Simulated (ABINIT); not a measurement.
Planning a run of ABINIT 10.8.3 on TlSe (I4/mcm). The input:

```
acell 3*1.0 Angstrom
rprim 
  -4.010000000000 4.010000000000 3.485500000000
  4.010000000000 -4.010000000000 3.485500000000
  4.010000000000 4.010000000000 -3.485500000000
ntypat 2
znucl 81 34
natom 8
typat 1 1 1 1 2 2 2 2
xred 
  0.250000000000 0.250000000000 0.000000000000
  0.750000000000 0.750000000000 0.000000000000
  0.750000000000 0.250000000000 0.500000000000
  0.250000000000 0.750000000000 0.500000000000
  0.678400000000 0.178400000000 0.856800000000
  0.178400000000 0.321600000000 0.500000000000
  0.321600000000 0.821600000000 0.143200000000
  0.821600000000 0.678400000000 0.500000000000
pp_dirpath "pseudos"
pseudos "Tl.upf, Se.upf"
ecut 48
ngkpt 2 2 2
nshiftk 1
shiftk 0 0 0
kptopt 1
chksymbreak 0
istwfk *1
occopt 1
irdwfk 1
optdriver 4
nband 228
gwcalctyp 0
ecutsigx 48
symsigma 0
nkptgw 2
kptgw 
  0.5000000000 0.5000000000 0.5000000000
  0.0000000000 0.0000000000 0.0000000000
bdgw 
  89 92
  89 92
ecuteps 4
irdscr 1
ppmodel 1
indata_prefix "in"
outdata_prefix "out"
tmpdata_prefix "tmp"
```

```sh
OMP_NUM_THREADS=1 mpirun -n 16 abinit run.abi > log
```

How long will it take on 16 MPI ranks of Arm Neoverse N1, shared host, and how much memory?

It took 43 s; on shared hardware allow 22 s to 87 s. Peak host memory was 7.9 GiB.

[Paths, hosts, dates, memory and timing lines, banners, echoed tables and standing remarks are left out of the program output.]

[Logs are printed without paths, hosts, clocks, repeated set-up lines and the standing remarks that a program may print on its own settings, such as how far it seeks lower states.]

[Runs of the session that timed out or met a known fault of the program may be left out.]

[Hosts, paths, dates, database ids (printed as entryN), source tags and the programs' standing remarks are cut or masked in the printed files.]

[G0W0 gaps are taken among the corrected bands and points alone; a level outside them can change the order at an edge.]

[Where the unnamed code stands beside ABINIT at settings called matched, ABINIT's density can come from a denser mesh and the files from another edition; pairs whose starting gaps differed by over 0.03 eV were left out, so agreement reads better than it is.]
